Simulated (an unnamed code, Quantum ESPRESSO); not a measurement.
# LuPd3 (Pm-3m): electron–phonon coupling with Quantum ESPRESSO, part 2 of 2

Each step names its level of theory.

So far, highest frequency, solved or plainly interpolated (cm⁻¹): step 3 (matrix elements on the k mesh: PseudoDojo files, cutoff …) 195. The relaxed cell has a = 4.018 Å (conventional setting).

In doubt: a PseudoDojo file used here is known to give poor structures and forces, which bears on pressures, cells, forces and phonons.

**4. Ground state with pw.x**

ph.x needs a tightly converged ground state on the same k mesh; the cell is that of the step before.

This step: DFT PBEsol, scalar-relativistic, plane waves, PseudoDojo norm-conserving pseudopotentials (Quantum ESPRESSO 7.5).

Input file pw.in:

```
&CONTROL
  calculation = 'scf'
  prefix      = 'x'
  outdir      = './tmp'
  pseudo_dir  = './pseudo'
  tprnfor     = .true.
  tstress     = .true.
/
&SYSTEM
  ibrav       = 1
  celldm(1)   = 7.59245718
  nat         = 4
  ntyp        = 2
  ecutwfc     = 100.0
  ecutrho     = 400.0
  occupations = 'smearing'
  smearing    = 'fd'
  degauss     = 0.00734986
  nbnd        = 56
/
&ELECTRONS
  conv_thr    = 1.0d-11
  mixing_beta = 0.5
/
ATOMIC_SPECIES
 Lu    174.9668  Lu.upf
 Pd    106.4200  Pd.upf
ATOMIC_POSITIONS crystal
 Lu     0.000000000   0.000000000   0.000000000
 Pd     0.000000000   0.500000000   0.500000000
 Pd     0.500000000   0.000000000   0.500000000
 Pd     0.500000000   0.500000000   0.000000000
K_POINTS automatic
 6 6 6 0 0 0
```

Launch:

```console
OMP_NUM_THREADS=1 mpirun -n 8 pw.x -nk 8 -in pw.in > pw.x.log
```

The log of the run:

```text
Program PWSCF v.7.5

     This program is part of the open-source Quantum ESPRESSO suite
     for quantum simulation of materials; please cite
         "P. Giannozzi et al., J. Phys.:Condens. Matter 21 395502 (2009);
         "P. Giannozzi et al., J. Phys.:Condens. Matter 29 465901 (2017);
         "P. Giannozzi et al., J. Chem. Phys. 152 154105 (2020);
     in publications or presentations arising from this work. More details at

     G-vector sticks info
     --------------------
     sticks:   dense  smooth     PW     G-vecs:    dense   smooth      PW
     Sum        1837    1837    517                59085    59085    9045

     Using Slab Decomposition

     bravais-lattice index     =            1
     lattice parameter (alat)  =       7.5925  a.u.
     unit-cell volume          =     437.6703 (a.u.)^3
     number of atoms/cell      =            4
     number of atomic types    =            2
     number of electrons       =        79.00
     number of Kohn-Sham states=           56
     kinetic-energy cutoff     =     100.0000  Ry
     charge density cutoff     =     400.0000  Ry
     scf convergence threshold =      1.0E-11
     mixing beta               =       0.5000
     number of iterations used =            8  plain     mixing
     Exchange-correlation= PBESOL
                           (   1   4  10   8   0   0   0)

     celldm(1)=   7.592457  celldm(2)=   0.000000  celldm(3)=   0.000000
     celldm(4)=   0.000000  celldm(5)=   0.000000  celldm(6)=   0.000000

     crystal axes: (cart. coord. in units of alat)
               a(1) = (   1.000000   0.000000   0.000000 )
               a(2) = (   0.000000   1.000000   0.000000 )
               a(3) = (   0.000000   0.000000   1.000000 )

     reciprocal axes: (cart. coord. in units 2 pi/alat)
               b(1) = (  1.000000  0.000000  0.000000 )
               b(2) = (  0.000000  1.000000  0.000000 )
               b(3) = (  0.000000  0.000000  1.000000 )

     PseudoPot. # 1 for Lu read from file:
     ./pseudo/Lu.upf
     Pseudo is Norm-conserving + core correction, Zval = 25.0
     Using radial grid of 2008 points,  8 beta functions with:
                l(1) =   0
                l(2) =   0
                l(3) =   1
                l(4) =   1
                l(5) =   2
                l(6) =   2
                l(7) =   3
                l(8) =   3

     PseudoPot. # 2 for Pd read from file:
     ./pseudo/Pd.upf
     Pseudo is Norm-conserving + core correction, Zval = 18.0
     Using radial grid of 1238 points,  6 beta functions with:
                l(1) =   0
                l(2) =   0
                l(3) =   1
                l(4) =   1
                l(5) =   2
                l(6) =   2

     atomic species   valence    mass     pseudopotential
     Lu               25.00   174.96680     Lu( 1.00)
     Pd               18.00   106.42000     Pd( 1.00)

     48 Sym. Ops., with inversion, found

   Cartesian axes

     site n.     atom                  positions (alat units)
         1        Lu     tau(   1) = (   0.0000000   0.0000000   0.0000000  )
         2        Pd     tau(   2) = (   0.0000000   0.5000000   0.5000000  )
         3        Pd     tau(   3) = (   0.5000000   0.0000000   0.5000000  )
         4        Pd     tau(   4) = (   0.5000000   0.5000000   0.0000000  )

     number of k points=    20  Fermi-Dirac smearing, width (Ry)=  0.0073
                       cart. coord. in units 2pi/alat
        k(    1) = (   0.0000000   0.0000000   0.0000000), wk =   0.0092593
        k(    2) = (   0.0000000   0.0000000   0.1666667), wk =   0.0555556
        k(    3) = (   0.0000000   0.0000000   0.3333333), wk =   0.0555556
        k(    4) = (   0.0000000   0.0000000  -0.5000000), wk =   0.0277778
        k(    5) = (   0.0000000   0.1666667   0.1666667), wk =   0.1111111
        k(    6) = (   0.0000000   0.1666667   0.3333333), wk =   0.2222222
        k(    7) = (   0.0000000   0.1666667  -0.5000000), wk =   0.1111111
        k(    8) = (   0.0000000   0.3333333   0.3333333), wk =   0.1111111
        k(    9) = (   0.0000000   0.3333333  -0.5000000), wk =   0.1111111
        k(   10) = (   0.0000000  -0.5000000  -0.5000000), wk =   0.0277778
        k(   11) = (   0.1666667   0.1666667   0.1666667), wk =   0.0740741
        k(   12) = (   0.1666667   0.1666667   0.3333333), wk =   0.2222222
        k(   13) = (   0.1666667   0.1666667  -0.5000000), wk =   0.1111111
        k(   14) = (   0.1666667   0.3333333   0.3333333), wk =   0.2222222
        k(   15) = (   0.1666667   0.3333333  -0.5000000), wk =   0.2222222
        k(   16) = (   0.1666667  -0.5000000  -0.5000000), wk =   0.0555556
        k(   17) = (   0.3333333   0.3333333   0.3333333), wk =   0.0740741
        k(   18) = (   0.3333333   0.3333333  -0.5000000), wk =   0.1111111
        k(   19) = (   0.3333333  -0.5000000  -0.5000000), wk =   0.0555556
        k(   20) = (  -0.5000000  -0.5000000  -0.5000000), wk =   0.0092593

     Dense  grid:    59085 G-vectors     FFT dimensions: (  50,  50,  50)

     Initial potential from superposition of free atoms

     starting charge      78.9958, renormalised to      79.0000
     Starting wfcs are   44 randomized atomic wfcs +   12 random wfcs

     Self-consistent Calculation

     iteration #  1     ecut=   100.00 Ry     beta= 0.50
     Davidson diagonalization with overlap
     ethr =  1.00E-02,  avg # of iterations =  5.0

     total energy              =   -1300.95821825 Ry
     estimated scf accuracy    <       2.91353573 Ry

     iteration #  2     ecut=   100.00 Ry     beta= 0.50
     Davidson diagonalization with overlap
     ethr =  3.69E-03,  avg # of iterations =  2.2

     total energy              =   -1300.69638602 Ry
     estimated scf accuracy    <       9.22034374 Ry

     iteration #  3     ecut=   100.00 Ry     beta= 0.50
     Davidson diagonalization with overlap
     ethr =  3.69E-03,  avg # of iterations =  2.1

     total energy              =   -1302.34104996 Ry
     estimated scf accuracy    <       0.30564215 Ry

     iteration #  4     ecut=   100.00 Ry     beta= 0.50
     Davidson diagonalization with overlap
     ethr =  3.87E-04,  avg # of iterations =  2.2

     total energy              =   -1302.35244925 Ry
     estimated scf accuracy    <       0.04114650 Ry

     iteration #  5     ecut=   100.00 Ry     beta= 0.50
     Davidson diagonalization with overlap
     ethr =  5.21E-05,  avg # of iterations =  2.4

     total energy              =   -1302.35906771 Ry
     estimated scf accuracy    <       0.00165010 Ry

     iteration #  6     ecut=   100.00 Ry     beta= 0.50
     Davidson diagonalization with overlap
     ethr =  2.09E-06,  avg # of iterations =  3.8

     total energy              =   -1302.35941987 Ry
     estimated scf accuracy    <       0.00018462 Ry

     iteration #  7     ecut=   100.00 Ry     beta= 0.50
     Davidson diagonalization with overlap
     ethr =  2.34E-07,  avg # of iterations =  2.0

     total energy              =   -1302.35943214 Ry
     estimated scf accuracy    <       0.00004507 Ry

     iteration #  8     ecut=   100.00 Ry     beta= 0.50
     Davidson diagonalization with overlap
     ethr =  5.71E-08,  avg # of iterations =  2.0

     total energy              =   -1302.35943609 Ry
     estimated scf accuracy    <       0.00000383 Ry

     iteration #  9     ecut=   100.00 Ry     beta= 0.50
     Davidson diagonalization with overlap
     ethr =  4.85E-09,  avg # of iterations =  3.0

     total energy              =   -1302.35943710 Ry
     estimated scf accuracy    <       0.00000034 Ry

     iteration # 10     ecut=   100.00 Ry     beta= 0.50
     Davidson diagonalization with overlap
     ethr =  4.30E-10,  avg # of iterations =  2.0

     total energy              =   -1302.35943714 Ry
     estimated scf accuracy    <       0.00000002 Ry

     iteration # 11     ecut=   100.00 Ry     beta= 0.50
     Davidson diagonalization with overlap
     ethr =  1.91E-11,  avg # of iterations =  3.0

     total energy              =   -1302.35943715 Ry
     estimated scf accuracy    <          2.7E-09 Ry

     iteration # 12     ecut=   100.00 Ry     beta= 0.50
     Davidson diagonalization with overlap
     ethr =  3.38E-12,  avg # of iterations =  2.0

     total energy              =   -1302.35943715 Ry
     estimated scf accuracy    <          6.5E-11 Ry

     iteration # 13     ecut=   100.00 Ry     beta= 0.50
     Davidson diagonalization with overlap
     ethr =  1.00E-13,  avg # of iterations =  3.0

     End of self-consistent calculation

          k = 0.0000 0.0000 0.0000 (  7441 PWs)   bands (ev):

   -63.9729 -63.9371 -63.9371 -35.1990 -29.8300 -29.8300 -29.8300 -29.7482
   -29.7482 -29.7482 -29.5825 -29.5825 -29.5825  -5.9065  -5.9065  -5.9065
    13.0141  15.0350  15.0350  15.1367  15.4507  15.4507  15.4507  16.2227
    16.2227  16.2227  16.2339  16.2339  16.2339  16.2430  17.6575  17.6575
    17.6575  19.0001  19.0001  19.5633  20.0112  20.0112  20.0112  23.5385
    23.5385  23.5385  24.1059  24.1059  26.7021  26.7021  26.7021  31.2346
    31.3855  31.3855  31.3855  33.2508  33.2508  34.3473  34.3473  34.3473

          k = 0.0000 0.0000 0.1667 (  7332 PWs)   bands (ev):

   -63.9708 -63.9392 -63.9371 -35.1994 -29.8231 -29.8231 -29.8190 -29.7503
   -29.7503 -29.7487 -29.5935 -29.5873 -29.5873  -5.9299  -5.9092  -5.9092
    13.3684  15.1866  15.2585  15.3098  15.5397  15.6280  15.6280  16.2121
    16.2121  16.2194  16.2442  16.2442  16.2506  16.2621  17.5169  17.7656
    17.7656  18.8232  19.0268  19.3801  19.4533  19.4533  20.0117  21.7713
    23.4830  23.4830  23.9106  24.8130  26.6178  26.9153  26.9153  30.1466
    31.5942  31.9967  31.9967  33.2457  34.1509  34.3500  34.3500  34.6509

          k = 0.0000 0.0000 0.3333 (  7376 PWs)   bands (ev):

   -63.9653 -63.9446 -63.9371 -35.2001 -29.8063 -29.8063 -29.7929 -29.7571
   -29.7571 -29.7498 -29.6194 -29.5973 -29.5973  -5.9763  -5.9148  -5.9148
[...]
k = 0.0000 0.0000-0.5000 (  7368 PWs)   bands (ev):

[...]
k = 0.0000 0.1667 0.1667 (  7373 PWs)   bands (ev):

[...]
k = 0.0000 0.1667 0.3333 (  7389 PWs)   bands (ev):

[...]
k = 0.0000 0.1667-0.5000 (  7410 PWs)   bands (ev):

[...]
k = 0.0000 0.3333 0.3333 (  7413 PWs)   bands (ev):

[...]
k = 0.0000 0.3333-0.5000 (  7384 PWs)   bands (ev):

[...]
k = 0.0000-0.5000-0.5000 (  7380 PWs)   bands (ev):

[...]
k = 0.1667 0.1667 0.1667 (  7385 PWs)   bands (ev):

[...]
k = 0.1667 0.1667 0.3333 (  7388 PWs)   bands (ev):

[...]
k = 0.1667 0.1667-0.5000 (  7396 PWs)   bands (ev):

[...]
k = 0.1667 0.3333 0.3333 (  7398 PWs)   bands (ev):

[...]
k = 0.1667 0.3333-0.5000 (  7392 PWs)   bands (ev):

[...]
k = 0.1667-0.5000-0.5000 (  7404 PWs)   bands (ev):

[...]
k = 0.3333 0.3333 0.3333 (  7394 PWs)   bands (ev):

[...]
k = 0.3333 0.3333-0.5000 (  7414 PWs)   bands (ev):

[...]
k = 0.3333-0.5000-0.5000 (  7404 PWs)   bands (ev):

[...]
30.9500  30.9500  31.0923  35.6646  35.6646  35.8595  36.0152  38.2069

          k =-0.5000-0.5000-0.5000 (  7400 PWs)   bands (ev):

   -63.9489 -63.9489 -63.9489 -35.1960 -29.8525 -29.8525 -29.8525 -29.8033
   -29.6785 -29.6785 -29.6785 -29.5508 -29.5508  -5.9545  -5.9545  -5.9545
    15.0966  15.1907  15.1907  15.1907  16.2124  16.2256  16.2256  16.2256
    16.2385  16.2385  16.2385  17.0640  17.0640  17.0640  17.7778  17.7778
    17.7778  18.0229  18.0229  19.6773  19.6773  19.6773  20.7917  21.5449
    21.5449  21.5449  23.0277  23.0277  23.0277  26.3664  26.3664  28.6015
    31.1279  31.1279  31.1279  35.1296  35.1296  35.1296  35.6261  38.6937

     the Fermi energy is    19.9498 ev

!    total energy              =   -1302.35943715 Ry
     estimated scf accuracy    <          2.0E-12 Ry
     smearing contrib. (-TS)   =      -0.00706051 Ry
     internal energy E=F+TS    =   -1302.35237664 Ry

     The total energy is F=E-TS. E is the sum of the following terms:
     one-electron contribution =    -452.53777373 Ry
     hartree contribution      =     300.17197335 Ry
     xc contribution           =    -196.88352995 Ry
     ewald contribution        =    -953.10304631 Ry

     convergence has been achieved in  13 iterations

     Forces acting on atoms (cartesian axes, Ry/au):

     atom    1 type  1   force =     0.00000000    0.00000000    0.00000000
     atom    2 type  2   force =     0.00000000    0.00000000    0.00000000
     atom    3 type  2   force =     0.00000000    0.00000000    0.00000000
     atom    4 type  2   force =     0.00000000    0.00000000    0.00000000

     Total force =     0.000000     Total SCF correction =     0.000000

     Computing stress (Cartesian axis) and pressure

          total   stress  (Ry/bohr**3)                   (kbar)     P=       -5.06
  -0.00003441   0.00000000   0.00000000           -5.06        0.00        0.00
   0.00000000  -0.00003441   0.00000000            0.00       -5.06        0.00
   0.00000000   0.00000000  -0.00003441            0.00        0.00       -5.06

     Writing all to output data dir ./tmp/x.save/ :
     XML data file, charge density, pseudopotentials, collected wavefunctions

   JOB DONE.
```

Numbers from this step:

* pressure: -0.506 GPa

With these potentials, mesh and smearing the cell is at -0.51 GPa.

**5. Phonons and couplings with ph.x: Fermi–Dirac smearing of 0.1 eV**

ph.x gives each mode's frequency and linewidth; λ of a mode follows from Gaussian double-delta sums over the k mesh, here at four widths.

Input file ph.in:

```
phonons and couplings
&INPUTPH
  prefix          = 'x'
  outdir          = './tmp'
  tr2_ph          = 1.0d-15
  fildyn          = 'x.dyn'
  fildvscf        = 'dvscf'
  ldisp           = .true.
  nq1             = 2
  nq2             = 2
  nq3             = 2
  electron_phonon = 'simple'
  el_ph_ngauss    = 0
  el_ph_sigma     = 0.00734986
  el_ph_nsigma    = 4
  alpha_mix(1)    = 0.5
  amass(1)        = 174.9668
  amass(2)        = 106.42
/
```

Launch:

```console
OMP_NUM_THREADS=1 mpirun -n 8 ph.x -nk 8 -in ph.in > ph.x.log
```

The log of the run:

```text
[banner, memory and clock lines left out]
Program PHONON v.7.5

     ./tmp/x.save/

     IMPORTANT: XC functional enforced from input :
     Exchange-correlation= PBESOL
                           (   1   4  10   8   0   0   0)
     Any further DFT definition will be discarded
     Please, verify this is what you really want

     G-vector sticks info

     Reading collected, re-writing distributed wavefunctions in ./tmp/

     Dynamical matrices for ( 2, 2, 2)  uniform grid of q-points
     (   4 q-points):
       N         xq(1)         xq(2)         xq(3)
       1   0.000000000   0.000000000   0.000000000
       2   0.000000000   0.000000000  -0.500000000
       3   0.000000000  -0.500000000  -0.500000000
[...]
Number and degeneracy of irreps per q-point
       N         xq(1)         xq(2)         xq(3)   N irreps
       1   0.000000000   0.000000000   0.000000000       4
[...]
2   0.000000000   0.000000000  -0.500000000       8
        1   1   2   2   1   1   2   2
       3   0.000000000  -0.500000000  -0.500000000       9
        1   1   1   1   2   1   1   2   2
       4  -0.500000000  -0.500000000  -0.500000000       5
        1   2   3   3   3

     Saving dvscf to file. Distribute only q points, not irreducible representations.

     Calculation of q =    0.0000000   0.0000000   0.0000000

     phonons and couplings

     bravais-lattice index     =            1
     lattice parameter (alat)  =       7.5925  a.u.
     unit-cell volume          =     437.6703 (a.u.)^3
     number of atoms/cell      =            4
     number of atomic types    =            2
     kinetic-energy cut-off    =     100.0000  Ry
     charge density cut-off    =     400.0000  Ry
     convergence threshold     =      1.0E-15
     beta                      =       0.5000
     number of iterations used =            4
     Exchange-correlation= PBESOL
                           (   1   4  10   8   0   0   0)

     celldm(1)=    7.59246  celldm(2)=    0.00000  celldm(3)=    0.00000
     celldm(4)=    0.00000  celldm(5)=    0.00000  celldm(6)=    0.00000

     crystal axes: (cart. coord. in units of alat)
               a(1) = (  1.0000  0.0000  0.0000 )
               a(2) = (  0.0000  1.0000  0.0000 )
               a(3) = (  0.0000  0.0000  1.0000 )

     reciprocal axes: (cart. coord. in units 2 pi/alat)
               b(1) = (  1.0000  0.0000  0.0000 )
               b(2) = (  0.0000  1.0000  0.0000 )
               b(3) = (  0.0000  0.0000  1.0000 )

     Atoms inside the unit cell:

     Cartesian axes

     site n.  atom      mass           positions (alat units)
        1  Lu    174.9668   tau(    1) = (    0.00000    0.00000    0.00000  )
        2  Pd    106.4200   tau(    2) = (    0.00000    0.50000    0.50000  )
[...]
22.4487  22.8819  23.0342  24.8649  25.3227  27.7892  28.6046  29.7956
    30.5401  31.0332  33.0090  33.2080  35.4773  36.0852  36.7673  37.6842

     the Fermi energy is    19.9498 ev

     Writing config to output data dir ./tmp/_ph0/x.q_3/x.save/ :
     XML data file

     phonons and couplings

     bravais-lattice index     =            1
     lattice parameter (alat)  =       7.5925  a.u.
     unit-cell volume          =     437.6703 (a.u.)^3
     number of atoms/cell      =            4
     number of atomic types    =            2
     kinetic-energy cut-off    =     100.0000  Ry
     charge density cut-off    =     400.0000  Ry
     convergence threshold     =      1.0E-15
     beta                      =       0.5000
     number of iterations used =            4
     Exchange-correlation= PBESOL
                           (   1   4  10   8   0   0   0)

     celldm(1)=    7.59246  celldm(2)=    0.00000  celldm(3)=    0.00000
     celldm(4)=    0.00000  celldm(5)=    0.00000  celldm(6)=    0.00000

     crystal axes: (cart. coord. in units of alat)
[...]
a(2) = (  0.0000  1.0000  0.0000 )
               a(3) = (  0.0000  0.0000  1.0000 )

     reciprocal axes: (cart. coord. in units 2 pi/alat)
[...]
b(2) = (  0.0000  1.0000  0.0000 )
               b(3) = (  0.0000  0.0000  1.0000 )

     Atoms inside the unit cell:

     Cartesian axes

     site n.  atom      mass           positions (alat units)
[...]
3  Pd    106.4200   tau(    3) = (    0.50000    0.00000    0.50000  )
        4  Pd    106.4200   tau(    4) = (    0.50000    0.50000    0.00000  )

     Computing dynamical matrix for
                    q = (   0.0000000  -0.5000000  -0.5000000 )

     17 Sym.Ops. (with q -> -q+G )

     G cutoff =  584.0701  (  59085 G-vectors)     FFT grid: ( 50, 50, 50)

     number of k points=    80  Fermi-Dirac smearing, width (Ry)=  0.0073

     PseudoPot. # 1 for Lu read from file:
     ./pseudo/Lu.upf
     Pseudo is Norm-conserving + core correction, Zval = 25.0
     Using radial grid of 2008 points,  8 beta functions with:
[...]
PseudoPot. # 2 for Pd read from file:
     ./pseudo/Pd.upf
     Pseudo is Norm-conserving + core correction, Zval = 18.0
     Using radial grid of 1238 points,  6 beta functions with:
[...]
l(5) =   2
                l(6) =   2

     Mode symmetry, D_4h(4/mmm) point group:

     Atomic displacements:
     There are    9 irreducible representations

[...]
Representation     8      2 modes -  To be done

     Representation     9      2 modes -  To be done

     Alpha used in Ewald sum =   2.8000

[...]
Representation #   5 modes #   5   6

[...]
Representation #   6 mode #   7

[...]
Representation #   7 mode #   8

[...]
End of self-consistent calculation

     Convergence has been achieved

     Representation #   8 modes #   9  10

     Self-consistent Calculation

[...]
End of self-consistent calculation

     Convergence has been achieved

     Representation #   9 modes #  11  12

     Self-consistent Calculation

[...]
thresh= 2.018E-06 alpha_mix =  0.500 |ddv_scf|^2 =  1.150E-10

      thresh= 1.072E-06 alpha_mix =  0.500 |ddv_scf|^2 =  6.528E-13
```

Hardware: 8 MPI ranks.

The run was cut off at its time limit.

The run did not finish in the time allowed, so it gives no couplings or resistivity.

**6. Outcome**

- phonon run of the rows without a label of their own: PBEsol, q 2×2×2, k 6×6×6
- softest mode on the q mesh: 75.8 cm⁻¹ at q = (0.5, 0.5, 0.5)
- highest frequency, solved or plainly interpolated: 195 cm⁻¹
- coupling λ by Gaussian sums at 0.2 eV, the unnamed code, PseudoDojo, cutoff 1361 eV, q 2×2×2, k 6×6×6: 0.287

In words: In the last run that gave them, λ from the Gaussian sums still varies by a factor of 1.9 between widths of 0.1 and 0.4 eV; these sums hold few wavevectors and leave out the zone centre.

[Logs are printed without paths, hosts, clocks, repeated set-up lines and the standing remarks that a program may print on its own settings, such as how far it seeks lower states.]

[Hosts, paths, dates, database ids (printed as entryN), source tags and the programs' standing remarks are cut or masked in the printed files.]
